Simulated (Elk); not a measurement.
**CaCoS3: moments or none**

Wanted: the moments of CaCoS3 and the energy gained by spin polarisation.

Program: Elk 11.2.3 (patched build). Level of theory: PBEsol with U = 5.28 eV, J = 0.90 eV on Co d; all-electron APW+lo, Dirac cores, scalar-relativistic bands. Results are calculated unless marked as measured.

## (1) The starting structure

It takes space group Pm-3m (No. 221, cubic). The conventional cell has a = 3.858 Å, b = 3.858 Å, c = 3.858 Å, α = 90.00°, β = 90.00°, γ = 90.00°. Nearest to Ca lie 12 S at 2.73 Å. Nearest to Co lie 6 S at 1.93 Å. Nearest to S lie 2 Co at 1.93 Å and 4 Ca at 2.73 Å. invented: SrFeO3 (Pm-3m) with S for O, Ca for Sr, Co for Fe. Farther neighbours and most contacts between anions are not listed.

The cell is a made-up one and need not be a known phase.

## (2) Run 1 (ferro +)

Parallel moments need no larger cell; this start tests for a ferromagnetic state only. A Hubbard U of customary size acts on the open shell; it was not fitted to this crystal.

Moments are seeded by fields in the spheres (the last three columns under atoms), set against the wanted direction and reduced each loop.

Contents of elk.in:

```
tasks
  0
  33
  73

xctype
  22

rgkmax
  7.0

nempty
  14

swidth
  0.005

reducebf
  0.6

epsengy
  1e-05

maxscl
  100

lmaxi
  2

spinpol
  .true.

sppath
  './'

avec
  7.29021945865 0.00000000000 0.00000000000
  0.00000000000 7.29021945865 0.00000000000
  0.00000000000 0.00000000000 7.29021945865

atoms
  3
  'Ca.in'
  1
  0.0000000000 0.0000000000 0.0000000000   0.000000 0.000000 0.000000
  'Co.in'
  1
  0.5000000000 0.5000000000 0.5000000000   0.000000 0.000000 -0.300000
  'S.in'
  3
  0.0000000000 0.5000000000 0.5000000000   0.000000 0.000000 0.000000
  0.5000000000 0.0000000000 0.5000000000   0.000000 0.000000 0.000000
  0.5000000000 0.5000000000 0.0000000000   0.000000 0.000000 0.000000

ngridk
  6 6 6

dft+u
  1 1
  2 2 0.194036 0.033074

plot3d
  0 0 0
  1 0 0
  0 1 0
  0 0 1
  20 20 20
```

Run with:

```bash
$ OMP_NUM_THREADS=4 elk
```

Numbers of over 12 decimals in the logs are rounded to 6 here.

Log:

```text
Warning(linengy): could not find 1 linearisation energies in s.c. loop 1
Warning(linengy): could not find 1 linearisation energies in s.c. loop 2
Warning(linengy): could not find 1 linearisation energies in s.c. loop 3
Warning(linengy): could not find 1 linearisation energies in s.c. loop 4
Warning(linengy): could not find 1 linearisation energies in s.c. loop 5
Warning(linengy): could not find 1 linearisation energies in s.c. loop 6
Warning(linengy): could not find 1 linearisation energies in s.c. loop 7
Warning(linengy): could not find 1 linearisation energies in s.c. loop 8
Warning(linengy): could not find 1 linearisation energies in s.c. loop 9
Warning(linengy): could not find 1 linearisation energies in s.c. loop 10
Warning(linengy): could not find 1 linearisation energies in s.c. loop 11
Warning(linengy): could not find 1 linearisation energies in s.c. loop 12
Warning(linengy): could not find 1 linearisation energies in s.c. loop 13
Warning(linengy): could not find 1 linearisation energies in s.c. loop 14
Warning(linengy): could not find 1 linearisation energies in s.c. loop 15
Warning(linengy): could not find 1 linearisation energies in s.c. loop 16
Warning(linengy): could not find 1 linearisation energies in s.c. loop 17
Warning(linengy): could not find 1 linearisation energies in s.c. loop 18
Warning(linengy): could not find 1 linearisation energies in s.c. loop 19
Warning(linengy): could not find 1 linearisation energies in s.c. loop 20
Warning(linengy): could not find 1 linearisation energies in s.c. loop 21
Warning(linengy): could not find 1 linearisation energies in s.c. loop 22
Warning(linengy): could not find 1 linearisation energies in s.c. loop 23
Warning(linengy): could not find 1 linearisation energies in s.c. loop 24
Warning(linengy): could not find 1 linearisation energies in s.c. loop 25
Warning(linengy): could not find 1 linearisation energies in s.c. loop 26
Warning(linengy): could not find 1 linearisation energies in s.c. loop 27
Warning(linengy): could not find 1 linearisation energies in s.c. loop 28
Warning(linengy): could not find 1 linearisation energies in s.c. loop 29
Warning(linengy): could not find 1 linearisation energies in s.c. loop 30
Warning(linengy): could not find 1 linearisation energies in s.c. loop 31
Warning(linengy): could not find 1 linearisation energies in s.c. loop 32
Warning(linengy): could not find 1 linearisation energies in s.c. loop 33
Warning(linengy): could not find 1 linearisation energies in s.c. loop 34
Warning(linengy): could not find 1 linearisation energies in s.c. loop 35
Warning(linengy): could not find 1 linearisation energies in s.c. loop 36
Warning(linengy): could not find 1 linearisation energies in s.c. loop 37
Warning(linengy): could not find 1 linearisation energies in s.c. loop 38
Warning(linengy): could not find 1 linearisation energies in s.c. loop 39
Warning(linengy): could not find 1 linearisation energies in s.c. loop 40
Warning(linengy): could not find 1 linearisation energies in s.c. loop 41
Warning(linengy): could not find 1 linearisation energies in s.c. loop 42
Warning(linengy): could not find 1 linearisation energies in s.c. loop 43
Warning(linengy): could not find 1 linearisation energies in s.c. loop 44
Warning(linengy): could not find 1 linearisation energies in s.c. loop 45
Warning(linengy): could not find 1 linearisation energies in s.c. loop 46
Warning(linengy): could not find 1 linearisation energies in s.c. loop 47
Warning(linengy): could not find 1 linearisation energies in s.c. loop 48
Warning(linengy): could not find 1 linearisation energies in s.c. loop 49
Warning(linengy): could not find 1 linearisation energies in s.c. loop 50
Warning(linengy): could not find 1 linearisation energies in s.c. loop 51
Warning(linengy): could not find 1 linearisation energies in s.c. loop 52
Warning(linengy): could not find 1 linearisation energies in s.c. loop 53
Warning(linengy): could not find 1 linearisation energies in s.c. loop 54
Warning(linengy): could not find 1 linearisation energies in s.c. loop 55
Warning(linengy): could not find 1 linearisation energies in s.c. loop 56
Warning(linengy): could not find 1 linearisation energies in s.c. loop 57
Warning(linengy): could not find 1 linearisation energies in s.c. loop 58
Warning(linengy): could not find 1 linearisation energies in s.c. loop 59
Warning(linengy): could not find 1 linearisation energies in s.c. loop 60
Warning(linengy): could not find 1 linearisation energies in s.c. loop 61
Warning(linengy): could not find 1 linearisation energies in s.c. loop 62
Warning(linengy): could not find 1 linearisation energies in s.c. loop 63
Warning(linengy): could not find 1 linearisation energies in s.c. loop 64
Warning(linengy): could not find 1 linearisation energies in s.c. loop 65
Warning(linengy): could not find 1 linearisation energies in s.c. loop 66
Warning(linengy): could not find 1 linearisation energies in s.c. loop 67
Warning(gndstate): core states of species 2 leak from the muffin-tin :   0.7734765016E-02
Warning(gndstate): core states of species 3 leak from the muffin-tin :   0.1771876551E-02
Warning(gndstate): forces or DFT+U at lmaxo under 8 : 6
  [figures from our tests cut]: type lmaxo 8 and lmaxapw 10

--- INFO.OUT ---
┌─────────────────────────┐
│ Elk code version 11.2.3 │
└─────────────────────────┘

All units are atomic (Hartree, Bohr, etc.)

┌─────────────────────────────────────────────────┐
│ Ground-state run starting from atomic densities │
└─────────────────────────────────────────────────┘

Lattice vectors :
   7.290219459       0.000000000       0.000000000
   0.000000000       7.290219459       0.000000000
   0.000000000       0.000000000       7.290219459

Reciprocal lattice vectors :
  0.8618650430       0.000000000       0.000000000
   0.000000000      0.8618650430       0.000000000
   0.000000000       0.000000000      0.8618650430

Unit cell volume      :    387.4554789
Brillouin zone volume :   0.6402031381

Muffin-tin inner radius fraction :   0.1000000000E-01

Nuclei treated as point charges

Species : 1 (Ca)
 parameters loaded from : Ca.in
 name : calcium
 nuclear charge    :   -20.00000000
 electronic charge :    20.00000000
 atomic mass :    73057.72475
 muffin-tin radius :    2.400000000
 number of radial points in muffin-tin :    993
 inner part over the whole radius :   0.9970789793E-02
 number on inner part of muffin-tin    :    698
 approximate nuclear radius :   0.6614485811E-04
 number of mesh points to nuclear radius :    321
 atomic positions (lattice), magnetic fields (Cartesian) :
  1 :   0.00000000  0.00000000  0.00000000    0.00000000  0.00000000  0.00000000

Species : 2 (Co)
[...]
Energies :
 Fermi                       :     0.350561
 sum of occupied eigenvalues :     -1856.1012178692
 electron kinetic            :      3305.5545292157
 core electron kinetic       :      3077.0958123384
 Coulomb                     :     -6404.5140309251
 Coulomb potential           :     -4914.8332092663
 nuclear-nuclear             :     -583.67888019416
 electron-nuclear            :     -6743.0759829955
 Hartree                     :      922.24083226448
 Madelung                    :     -3947.0974262920
 xc potential                :     -246.77750915955
 xc effective B-field        :    -0.13165509814168E-01
 external B-field            :      0.000000
 exchange                    :     -165.57793325175
 correlation                 :     -4.757283
 DFT+U                       :     0.483594
 electron entropic           :    -0.63132100753524E-02
 total energy                :     -3268.8174371849
 (external B-field energy excluded from total)

Density of states at Fermi energy :    79.87889066
 (states/Hartree/unit cell)

Estimated indirect band gap :   0.6670797709E-03
 from k-point 17 to k-point 4
Estimated direct band gap   :   0.4284958425E-02
 at k-point 7

Charges :
 core                        :    52.00000000
 valence                     :    43.00000000
 interstitial                :    11.23182168
 muffin-tins (core leakage)
  species : 1 (Ca)
   atom 1                    :    18.33169332     ( -0.1979812172E-06)
  species : 2 (Co)
   atom 1                    :    26.32992234     (  0.7689594744E-02)
  species : 3 (S)
   atom 1                    :    13.03552089     (  0.1798760750E-02)
   atom 2                    :    13.03552089     (  0.1798760750E-02)
   atom 3                    :    13.03552089     (  0.1798760750E-02)
 total in muffin-tins        :    83.76817832
 total calculated charge     :    94.98677255
 total charge                :    95.00000000
 error                       :   0.1322745362E-01

Moments :
 interstitial                :  -0.3538692668E-01
 muffin-tins
  species : 1 (Ca)
   atom 1                    :   0.1642845197E-02
  species : 2 (Co)
   atom 1                    :   0.7029560863
  species : 3 (S)
   atom 1                    :  -0.4527596269E-04
   atom 2                    :  -0.4527596269E-04
   atom 3                    :  -0.4527596269E-04
 total in muffin-tins        :   0.7044631036
 total moment                :   0.6690761769

RMS change in Kohn-Sham potential (target) :    2.523618048     (  0.1000000000E-05)
Absolute change in total energy (target)   :   0.4528925111     (  0.1000000000E-04)

[... loops 3 to 65 left out ...]

┌──────────────────┐
│ Loop number : 66 │
└──────────────────┘

Energies :
 Fermi                       :     0.484691
 sum of occupied eigenvalues :     -1843.0684581767
 electron kinetic            :      3301.7115957386
 core electron kinetic       :      3077.1142592769
 Coulomb                     :     -6399.5571271066
 Coulomb potential           :     -4922.7790981241
 nuclear-nuclear             :     -583.67888019416
 electron-nuclear            :     -6725.1036503640
 Hartree                     :      909.22540345154
 Madelung                    :     -3938.1675780445
 xc potential                :     -221.99980469498
 xc effective B-field        :    -0.11519639485006E-02
 external B-field            :      0.000000
 exchange                    :     -165.00385539194
 correlation                 :     -4.750375
 DFT+U                       :     0.417520
 electron entropic           :    -0.65385846984328E-02
 total energy                :     -3267.1887805487
 (external B-field energy excluded from total)

Density of states at Fermi energy :    79.15958754
 (states/Hartree/unit cell)

Estimated indirect band gap :   0.1752121273E-02
 from k-point 10 to k-point 3
Estimated direct band gap   :   0.9273291291E-02
 at k-point 5

Charges :
 core                        :    52.00000000
 valence                     :    43.00000000
 interstitial                :    11.63491179
 muffin-tins (core leakage)
  species : 1 (Ca)
   atom 1                    :    18.37689549     ( -0.1982182667E-06)
  species : 2 (Co)
   atom 1                    :    25.65788869     (  0.7734766852E-02)
  species : 3 (S)
   atom 1                    :    13.11010134     (  0.1771876432E-02)
   atom 2                    :    13.11010134     (  0.1771876432E-02)
   atom 3                    :    13.11010134     (  0.1771876432E-02)
 total in muffin-tins        :    83.36508821
 total calculated charge     :    94.98679203
 total charge                :    95.00000000
 error                       :   0.1320797427E-01

Moments :
 interstitial                :   0.2118118754E-01
 muffin-tins
  species : 1 (Ca)
   atom 1                    :   0.2232079717E-02
  species : 2 (Co)
   atom 1                    :   0.1919937621
  species : 3 (S)
   atom 1                    :   0.3335540485E-02
   atom 2                    :   0.3335540485E-02
   atom 3                    :   0.3335540485E-02
 total in muffin-tins        :   0.2042324633
 total moment                :   0.2254136508

RMS change in Kohn-Sham potential (target) :   0.8015191142E-06 (  0.1000000000E-05)
Absolute change in total energy (target)   :   0.1952827006E-05 (  0.1000000000E-04)

Convergence targets achieved

┌──────────────────┐
│ Loop number : 67 │
└──────────────────┘

Energies :
 Fermi                       :     0.484691
 sum of occupied eigenvalues :     -1843.0684742567
 electron kinetic            :      3301.7115863489
 core electron kinetic       :      3077.1142527677
 Coulomb                     :     -6399.5571281643
 Coulomb potential           :     -4922.7790843842
 nuclear-nuclear             :     -583.67888019416
 electron-nuclear            :     -6725.1036675270
 Hartree                     :      909.22541955680
 Madelung                    :     -3938.1675859722
 xc potential                :     -221.99982664775
 xc effective B-field        :    -0.11498565870900E-02
 external B-field            :      0.000000
 exchange                    :     -165.00385554289
 correlation                 :     -4.750375
 DFT+U                       :     0.417520
 electron entropic           :    -0.65391181766316E-02
 total energy                :     -3267.1887920621
 (external B-field energy excluded from total)

Density of states at Fermi energy :    79.16876014
 (states/Hartree/unit cell)

Estimated indirect band gap :   0.1744906706E-02
 from k-point 10 to k-point 3
Estimated direct band gap   :   0.9264153968E-02
 at k-point 5

Charges :
 core                        :    52.00000000
 valence                     :    43.00000000
 interstitial                :    11.63491105
 muffin-tins (core leakage)
  species : 1 (Ca)
   atom 1                    :    18.37689532     ( -0.1982185172E-06)
  species : 2 (Co)
   atom 1                    :    25.65788978     (  0.7734765016E-02)
  species : 3 (S)
   atom 1                    :    13.11010128     (  0.1771876551E-02)
   atom 2                    :    13.11010128     (  0.1771876551E-02)
   atom 3                    :    13.11010128     (  0.1771876551E-02)
 total in muffin-tins        :    83.36508895
 total calculated charge     :    94.98679203
 total charge                :    95.00000000
 error                       :   0.1320797038E-01

Moments :
 interstitial                :   0.2116742782E-01
 muffin-tins
  species : 1 (Ca)
   atom 1                    :   0.2230157230E-02
  species : 2 (Co)
   atom 1                    :   0.1918137417
  species : 3 (S)
   atom 1                    :   0.3334430093E-02
   atom 2                    :   0.3334430093E-02
   atom 3                    :   0.3334430093E-02
 total in muffin-tins        :   0.2040471892
 total moment                :   0.2252146171

┌──────────────────────────────┐
│ Self-consistent loop stopped │
└──────────────────────────────┘

Warning : core states of species 2 leak from the muffin-tin :   0.7734765016E-02

Warning : core states of species 3 leak from the muffin-tin :   0.1771876551E-02

Warning : forces or DFT+U at lmaxo under 8 : 6

Wrote STATE.OUT
```

It took 6 min on 4 threads of Arm Neoverse V1, shared host; peak memory 0.3 GiB; 23 min of CPU time.

Spin moment in the muffin-tin sphere by atom:

```tsv
atom	spin moment in the muffin-tin sphere (μB)
Ca1	0.002
Co2	0.192
S3	0.003
S4	0.003
S5	0.003
```

Numbers from this step:

* density of states at the Fermi level: 2.909 states/eV/cell
* moment between the spheres: 0.02117 μB
* magnetization: 0.2252 μB
* final state: ferromagnetic

After 67 cycles the largest moment stands at 0.192 μB.

[end of part 1 of 3]

[Logs and program files are shortened in this print: banners, set-up blocks, solver, clock and traceback lines can be left out without a mark of their own.]

[Logs are printed without paths, hosts, clocks, repeated set-up lines and the standing remarks that a program may print on its own settings, such as how far it seeks lower states.]

[Hosts, paths, dates, database ids (printed as entryN), source tags and the programs' standing remarks are cut or masked in the printed files.]

[Where a cell is said to come from a database of computed structures, the database is the Materials Project.]
